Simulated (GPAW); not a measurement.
**TiSi2: what the settings do to the optical spectrum**

Settings are changed, step by step, from a base run on TiSi2.

Main program and level: GPAW 26.7.0; DFT, PBE, plane-wave PAW (GPAW data sets), scalar-relativistic, RPA, optical limit.

**1. The structure**

It takes space group Cmcm (No. 63, orthorhombic). Conventional cell: a = 3.530 Å, b = 13.519 Å, c = 3.565 Å, α = 90.00°, β = 90.00°, γ = 90.00°. Ti has 10 Si at 2.58 to 2.81 Å nearest. Nearest to Si lie 4 Si at 2.51 Å and 4 Ti at 2.66 to 2.67 Å. Nearest to Si lie 2 Si at 2.38 Å and 6 Ti at 2.58 to 2.81 Å. Farther neighbours are not listed.

Coordinates:

```cif
data_structure
_symmetry_space_group_name_H-M 'Cmcm'
_symmetry_Int_Tables_number 63
_cell_length_a 3.5302
_cell_length_b 13.5186
_cell_length_c 3.5652
_cell_angle_alpha 90.000
_cell_angle_beta 90.000
_cell_angle_gamma 90.000
_cell_volume 170.14
loop_
_atom_site_label
_atom_site_type_symbol
_atom_site_symmetry_multiplicity
_atom_site_Wyckoff_symbol
_atom_site_fract_x
_atom_site_fract_y
_atom_site_fract_z
_atom_site_occupancy
Ti1 Ti 4 c 0.00000 0.89688 0.25000 1
Si1 Si 4 c 0.50000 0.74969 0.25000 1
Si2 Si 4 c 0.00000 0.55825 0.25000 1
```

**2. Ground state**

The self-consistent density comes first; it also tells whether there is a gap, which decides the occupations and the need for a Drude term.

This step: DFT, PBE, plane-wave PAW (GPAW data sets), scalar-relativistic, ground state (GPAW 26.7.0).

Contents of gs.py:

```python
from ase import Atoms
from ase.dft.bandgap import bandgap
from gpaw import GPAW, PW, FermiDirac

atoms = Atoms(['Ti', 'Ti', 'Si', 'Si', 'Si', 'Si'],
              cell=[[1.765105025000, -6.759281535000, 0.000000000000],
                    [1.765105025000, 6.759281535000, 0.000000000000],
                    [0.000000000000, 0.000000000000, 3.565173970000]],
              scaled_positions=[[0.103118080000, 0.896881920000, 0.250000000000],
                                [0.896881920000, 0.103118080000, 0.750000000000],
                                [0.750314820000, 0.249685180000, 0.250000000000],
                                [0.249685180000, 0.750314820000, 0.750000000000],
                                [0.441748550000, 0.558251450000, 0.250000000000],
                                [0.558251450000, 0.441748550000, 0.750000000000]],
              pbc=[True, True, True])
atoms.calc = GPAW(mode=PW(400), xc='PBE', kpts={'size': (7, 7, 6), 'gamma': True},
                  occupations=FermiDirac(0.05), maxiter=150, txt='gs.txt')
print('energy (eV)', atoms.get_potential_energy())
print('Fermi level (eV)', atoms.calc.get_fermi_level())
print('valence electrons', atoms.calc.get_number_of_electrons())
print('gap (eV)', bandgap(atoms.calc, output=None)[0])
print('direct gap (eV)', bandgap(atoms.calc, direct=True, output=None)[0])
atoms.calc.write('gs.gpw')
```

Command:

```
OMP_NUM_THREADS=1 python gs.py
```

Numbers of over 12 decimals in the logs are rounded to 6 here.

The log of the run:

```text
__  _  _
 | _ |_)|_||  |
 |__||  | ||/\| - 26.7.0

Versions:
  Python: 3.12.14
  ASE:    3.29.0
  Numpy:  2.5.5
  Scipy:  1.18.1
  Libxc:  7.0.0

Input parameters:
  mode=PW(ecut=400.0),
  kpts=MonkhorstPack(size=(7, 7, 6), gamma=True),
  maxiter=150,
  occupations=Occupations(name='fermi-dirac', width=0.05, fixmagmom=False),
  xc=XC(name='PBE')

Diagonalizing LCAO Hamiltonian
Converting LCAO to pw mode

[...]
|          0 |       -46.693 |     2.000 |
|        ... |               |           |
|         11 |         6.727 |     2.000 |
|         12 |         7.033 |     2.000 |
[...]
|         26 |        12.732 |     0.000 |
|         27 |        13.264 |     0.000 |

No gap
No difference between direct/indirect transitions

--- standard output ---
energy (eV) -38.153521
Fermi level (eV) 10.144909
valence electrons 40.0
gap (eV) 0.0
direct gap (eV) 0.0
[key lines of the parts left out:]
Converged in 10 steps
Free energy:     -38.160378
dipole moment: (-0.000009, -0.000000, -0.000009)  # |e|*Ang
```

It took 69 s on 1 thread of Intel Xeon 6975P-C (Granite Rapids), shared host; peak memory 0.26 GiB.

Read-outs, printed or worked out from the files:

```
energy       : -38.15 eV
Fermi energy : 10.14 eV
electrons    : 40
```

There are states at the Fermi level within the smearing, so the occupations stay smeared and the carriers get a Drude term.

**3. Bands for the response**

The response needs many more empty bands than the density does.

This step: DFT, PBE, plane-wave PAW (GPAW data sets), scalar-relativistic, bands at fixed density (GPAW 26.7.0).

Contents of nscf.py:

```python
from ase.dft.bandgap import bandgap
from gpaw import GPAW, FermiDirac

calc = GPAW('gs.gpw').fixed_density(kpts={'size': (12, 12, 10), 'gamma': True}, nbands=55, convergence={'bands': 49},
                                    occupations=FermiDirac(0.05), txt='nscf.txt')
print('gap (eV)', bandgap(calc, output=None)[0])
print('direct gap (eV)', bandgap(calc, direct=True, output=None)[0])
print('top band over the Fermi level (eV)', min(calc.get_eigenvalues(kpt=k)[48] for k in range(len(calc.get_ibz_k_points()))) - calc.get_fermi_level())
calc.write('full.gpw', mode='all')
```

Command:

```
OMP_NUM_THREADS=1 python nscf.py
```

The log of the run:

```text
Diagonalizing LCAO Hamiltonian
Converting LCAO to pw mode
convergence criteria:
- Maximum integral of absolute [eigenst]ate change: 4e-08 eV^2 / valence electron
maximum number of iterations: 150

SCF iterations
|iter     |      energy | eigst |  dens |
|iter:   1||             | +2.25 |       |
|iter:   2||             | +1.53 |       |
|iter:   3||             | +0.55 |       |
[...]
|iter:  11||             | -6.47 |       |
|iter:  12||             | -7.23 |       |
|iter:  13||             | -7.81c|       |
SCF steps: 13
  __  _  _
 | _ |_)|_||  |
 |__||  | ||/\| - 26.7.0

Versions:
  Python: 3.12.14
  ASE:    3.29.0
  Numpy:  2.5.5
  Scipy:  1.18.1
  Libxc:  7.0.0

Input parameters:
  mode=PW(ecut=400.0),
  convergence={'bands': 49},
  gpts=array([35, 35, 18]),
  kpts=MonkhorstPack(size=(12, 12, 10), gamma=True),
  maxiter=150,
  nbands=55,
  occupations=Occupations(name='fermi-dirac', width=0.05, fixmagmom=False),
  parallel={},
  xc=XC(name='PBE')

--- standard output ---
gap (eV) 0.0
direct gap (eV) 0.0
top band over the Fermi level (eV) 14.638659
```

Run time: 10 min. Hardware: 1 thread; peak memory 0.92 GiB.

**4. Dielectric function, RPA**

Transitions between filled and empty bands, summed over the zone, give the optical response, so mesh, band count and broadening shape it.

The induced potential is part of this response.

This step: DFT, PBE, plane-wave PAW (GPAW data sets), scalar-relativistic, RPA, optical limit (GPAW 26.7.0).

Contents of df.py:

```python
from gpaw.response.df import DielectricFunction

df = DielectricFunction('full.gpw', frequencies={'type': 'nonlinear', 'domega0': 0.03, 'omega2': 8},
                        ecut=80,
                        eta=0.1,
                        nbands=49,
                        rate=0.1,
                        txt='df.txt')
for direction in ['x', 'y', 'z']:
    df.get_dielectric_function(xc='RPA', direction=direction, filename=f'df_{direction}.csv')
```

Command:

```
OMP_NUM_THREADS=1 python df.py
```

The log of the run:

```text
Using integrator: PointIntegrator
NonLinearFrequencyDescriptor(from 0.000 to 75.033 eV, 513 points)
Nonperiodic BCs:  [False False False]
Using integrator: PointIntegrator
NonLinearFrequencyDescriptor(from 0.000 to 75.033 eV, 513 points)
Nonperiodic BCs:  [False False False]
Using integrator: PointIntegrator

Calculating chi0 body with:
    Ground state adapter containing:
    Number of spins: 1
    Number of kpoints: 1440
    Number of irreducible kpoints: 398
    Number of completely occupied states: 18
    Number of partially occupied states: 22

[...]
Integral kind: spectral function wings

Calculating drude chi0 with:
    Number of frequency points:513
    Plasma frequency decay rate: 0.1 eV

    Ground state adapter containing:
    Number of spins: 1
    Number of kpoints: 1440
    Number of irreducible kpoints: 398
    Number of completely occupied states: 18
    Number of partially occupied states: 22

Symmetries of q_c:
    Direct symmetries (Uq -> q): 4
    Indirect symmetries (TUq -> q): 0
In total 4 allowed symmetries.

398 groups of equivalent kpoints. 72.361111% reduction.

Integral kind: intraband
Plasma frequency:
[[3.43+0.j 0.  +0.j 0.  -0.j]
 [0.  +0.j 2.26-0.j 0.  +0.j]
 [0.  -0.j 0.  +0.j 3.76+0.j]]
```

Elapsed: 3.1 min, on 1 thread; peak memory 0.87 GiB.

Sum at mesh points, not converged in k. The Im ε by photon energy; read off at these points:

```
photon energy (eV)  E ∥ x  E ∥ y  E ∥ z
              0.50   48.7   27.8   44.1
              1.00   31.4   26.6   23.0
              1.14   31.3   30.9   24.9
              1.50   21.5   27.8   22.7
              1.88   24.9   27.9   19.3
              2.00   24.0   28.4   19.7
              2.50   20.8   24.7   16.7
              3.00   20.2   20.2   15.7
              3.50   20.4   17.0   21.6
              3.81   18.3   14.9   25.1
              4.00   18.7   14.0   21.6
              4.50   15.4   14.3   18.0
              5.00   14.8   18.0   18.8
              5.17   15.6   20.2   17.4
              5.50   13.4   15.9   15.3
              6.00   11.2   12.3   12.6
              6.50   8.46   10.7   9.61
              7.00   7.11   6.86   7.09
              7.50   5.30   4.65   5.17
              8.00   3.79   3.26   3.46
              8.50   3.67   2.67   2.68
              9.00   2.52   2.11   1.99
              9.50   1.93   1.89   1.68
             10.00   1.45   1.34   1.36
             10.50   1.18   1.12   1.09
             11.00   1.02  0.995  0.866
             11.50  0.852  0.864  0.787
             12.00  0.772  0.752  0.670
             12.50  0.719  0.633  0.528
             13.00  0.605  0.530  0.447
             13.50  0.488  0.419  0.427
             14.00  0.388  0.374  0.305
             14.50  0.357  0.345  0.251
```

The most distinct maxima of the Im ε (E ∥ x) lie at 1.04 and 1.88 eV, the highest at 1.04 eV. 

**5. Carrier damping, 0.01 eV**

The Drude term's damping is changed.

Changes to df.py since step 4:

```diff
@@ -6,5 +6,5 @@
                         nbands=49,
-                        rate=0.1,
+                        rate=0.01,
                         txt='df.txt')
-for direction in ['x', 'y', 'z']:
+for direction in ['x']:
     df.get_dielectric_function(xc='RPA', direction=direction, filename=f'df_{direction}.csv')
```

Command:

```
OMP_NUM_THREADS=1 python df.py
```

The log of the run:

```text
Using integrator: PointIntegrator
NonLinearFrequencyDescriptor(from 0.000 to 75.033 eV, 513 points)
Nonperiodic BCs:  [False False False]
Using integrator: PointIntegrator
NonLinearFrequencyDescriptor(from 0.000 to 75.033 eV, 513 points)
Nonperiodic BCs:  [False False False]
Using integrator: PointIntegrator

Calculating chi0 body with:
    Ground state adapter containing:
    Number of spins: 1
    Number of kpoints: 1440
    Number of irreducible kpoints: 398
    Number of completely occupied states: 18
    Number of partially occupied states: 22

[...]
Integral kind: spectral function wings

Calculating drude chi0 with:
    Number of frequency points:513
    Plasma frequency decay rate: 0.01 eV

    Ground state adapter containing:
    Number of spins: 1
    Number of kpoints: 1440
    Number of irreducible kpoints: 398
    Number of completely occupied states: 18
    Number of partially occupied states: 22

Symmetries of q_c:
    Direct symmetries (Uq -> q): 4
    Indirect symmetries (TUq -> q): 0
In total 4 allowed symmetries.

398 groups of equivalent kpoints. 72.361111% reduction.

Integral kind: intraband
Plasma frequency:
[[3.43+0.j 0.  +0.j 0.  -0.j]
 [0.  +0.j 2.26-0.j 0.  +0.j]
 [0.  -0.j 0.  +0.j 3.76-0.j]]
```

Wall time 3.1 min (1 thread); peak memory 0.87 GiB.

The runs together. Im ε against photon energy; read off at these points:

```
photon energy (eV)  base run  carrier damping, 0.01 eV
              0.50      48.7                      33.1
              1.00      31.4                      29.4
              1.11      31.5                      30.0
              1.50      21.5                      20.9
              1.88      24.9                      24.6
              2.00      24.0                      23.7
              2.50      20.8                      20.7
              3.00      20.2                      20.1
              3.50      20.4                      20.3
              4.00      18.7                      18.7
              4.50      15.4                      15.4
              5.00      14.8                      14.7
              5.50      13.4                      13.4
              6.00      11.2                      11.2
              6.50      8.46                      8.46
              7.00      7.11                      7.11
              7.50      5.30                      5.30
              8.00      3.79                      3.79
              8.50      3.67                      3.67
              9.00      2.52                      2.51
              9.50      1.93                      1.93
             10.00      1.45                      1.45
             10.50      1.18                      1.18
             11.00      1.02                      1.02
             11.50     0.852                     0.851
             12.00     0.772                     0.770
             12.50     0.719                     0.718
             13.00     0.605                     0.604
             13.50     0.488                     0.487
             14.00     0.388                     0.387
             14.50     0.357                     0.356
```

The most distinct maxima of the Im ε (base run) lie at 1.04 and 1.88 eV, the highest at 1.04 eV. 

**6. Broadening, 0.5 eV**

Only the lines' width or shape changes, not the transitions.

Changes to df.py since step 5:

```diff
@@ -4,5 +4,5 @@
                         ecut=80,
-                        eta=0.1,
+                        eta=0.5,
                         nbands=49,
-                        rate=0.01,
+                        rate=0.1,
                         txt='df.txt')
```

Command:

```
OMP_NUM_THREADS=1 python df.py
```

The log of the run:

```text
Using integrator: PointIntegrator
NonLinearFrequencyDescriptor(from 0.000 to 75.033 eV, 513 points)
Nonperiodic BCs:  [False False False]
Using integrator: PointIntegrator
NonLinearFrequencyDescriptor(from 0.000 to 75.033 eV, 513 points)
Nonperiodic BCs:  [False False False]
Using integrator: PointIntegrator

Calculating chi0 body with:
    Ground state adapter containing:
    Number of spins: 1
    Number of kpoints: 1440
    Number of irreducible kpoints: 398
    Number of completely occupied states: 18
    Number of partially occupied states: 22

[...]
Integral kind: spectral function wings

Calculating drude chi0 with:
    Number of frequency points:513
    Plasma frequency decay rate: 0.1 eV

    Ground state adapter containing:
    Number of spins: 1
    Number of kpoints: 1440
    Number of irreducible kpoints: 398
    Number of completely occupied states: 18
    Number of partially occupied states: 22

Symmetries of q_c:
    Direct symmetries (Uq -> q): 4
    Indirect symmetries (TUq -> q): 0
In total 4 allowed symmetries.

398 groups of equivalent kpoints. 72.361111% reduction.

Integral kind: intraband
Plasma frequency:
[[3.43+0.j 0.  +0.j 0.  -0.j]
 [0.  +0.j 2.26-0.j 0.  +0.j]
 [0.  -0.j 0.  +0.j 3.76+0.j]]
```

Run time: 3.1 min. Hardware: 1 thread; peak memory 0.87 GiB.

The runs together. The Im ε by photon energy; read off at these points:

```
photon energy (eV)  base run  broadening, 0.5 eV
              0.50      48.7                36.4
              1.00      31.4                22.7
              1.50      21.5                20.6
              1.88      24.9                20.1
              2.00      24.0                20.0
              2.50      20.8                18.8
              3.00      20.2                17.9
              3.50      20.4                17.2
              4.00      18.7                15.8
              4.50      15.4                14.4
              5.00      14.8                13.5
              5.50      13.4                12.2
              6.00      11.2                10.4
              6.50      8.46                8.61
              7.00      7.11                6.96
              7.50      5.30                5.59
              8.00      3.79                4.50
              8.50      3.67                3.69
              9.00      2.52                2.92
              9.50      1.93                2.31
             10.00      1.45                1.85
             10.50      1.18                1.52
             11.00      1.02                1.29
             11.50     0.852                1.09
             12.00     0.772               0.956
             12.50     0.719               0.843
             13.00     0.605               0.730
             13.50     0.488               0.622
             14.00     0.388               0.529
             14.50     0.357               0.466
```

**7. Local-field cutoff, 130 eV**

Local fields come from the short-wavelength part of the response; the cutoff sets how many plane waves describe it.

Contents of df.py:

```python
from gpaw.response.df import DielectricFunction

df = DielectricFunction('full.gpw', frequencies={'type': 'nonlinear', 'domega0': 0.03, 'omega2': 8},
                        ecut=130,
                        eta=0.1,
                        nbands=49,
                        rate=0.1,
                        txt='df.txt')
for direction in ['z']:
    df.get_dielectric_function(xc='RPA', direction=direction, filename=f'df_{direction}.csv')
```

Command:

```
OMP_NUM_THREADS=1 python df.py
```

The log of the run:

```text
Using integrator: PointIntegrator
NonLinearFrequencyDescriptor(from 0.000 to 75.033 eV, 513 points)
Nonperiodic BCs:  [False False False]
Using integrator: PointIntegrator
NonLinearFrequencyDescriptor(from 0.000 to 75.033 eV, 513 points)
Nonperiodic BCs:  [False False False]
Using integrator: PointIntegrator

Calculating chi0 body with:
    Ground state adapter containing:
    Number of spins: 1
    Number of kpoints: 1440
    Number of irreducible kpoints: 398
    Number of completely occupied states: 18
    Number of partially occupied states: 22

[...]
Integral kind: spectral function wings

Calculating drude chi0 with:
    Number of frequency points:513
    Plasma frequency decay rate: 0.1 eV

    Ground state adapter containing:
    Number of spins: 1
    Number of kpoints: 1440
    Number of irreducible kpoints: 398
    Number of completely occupied states: 18
    Number of partially occupied states: 22

Symmetries of q_c:
    Direct symmetries (Uq -> q): 4
    Indirect symmetries (TUq -> q): 0
In total 4 allowed symmetries.

398 groups of equivalent kpoints. 72.361111% reduction.

Integral kind: intraband
Plasma frequency:
[[3.43+0.j 0.  +0.j 0.  -0.j]
 [0.  +0.j 2.26-0.j 0.  +0.j]
 [0.  -0.j 0.  +0.j 3.76+0.j]]
```

The job ended after 3.7 min (1 thread; peak memory 2.5 GiB).

The runs together. Table of Im ε by photon energy; read off at these points:

```
photon energy (eV)  base run  local-field cutoff, 130 eV
              0.50      44.1                        44.0
              1.00      23.0                        22.9
              1.14      24.9                        24.9
              1.50      22.7                        22.7
              2.00      19.7                        19.7
              2.50      16.7                        16.6
              3.00      15.7                        15.6
              3.50      21.6                        21.5
              3.81      25.1                        25.0
              4.00      21.6                        21.4
              4.50      18.0                        17.8
              5.00      18.8                        18.7
              5.50      15.3                        15.3
              6.00      12.6                        12.6
              6.50      9.61                        9.64
              7.00      7.09                        7.13
              7.50      5.17                        5.20
              8.00      3.46                        3.48
              8.50      2.68                        2.69
              9.00      1.99                        1.99
              9.50      1.68                        1.68
             10.00      1.36                        1.37
             10.50      1.09                        1.09
             11.00     0.866                       0.869
             11.50     0.787                       0.790
             12.00     0.670                       0.674
             12.50     0.528                       0.531
             13.00     0.447                       0.449
             13.50     0.427                       0.428
             14.00     0.305                       0.307
             14.50     0.251                       0.252
```

The Im ε (base run) has a distinct peak at 3.81 eV. 

(Continued in part 2 of 2.)

[Machine, clock and banner lines and Python warnings are left out of the logs.]

[Logs are printed without paths, hosts, clocks, repeated set-up lines and the standing remarks that a program may print on its own settings, such as how far it seeks lower states.]

[Hosts, paths, dates, database ids (printed as entryN), source tags and the programs' standing remarks are cut or masked in the printed files.]
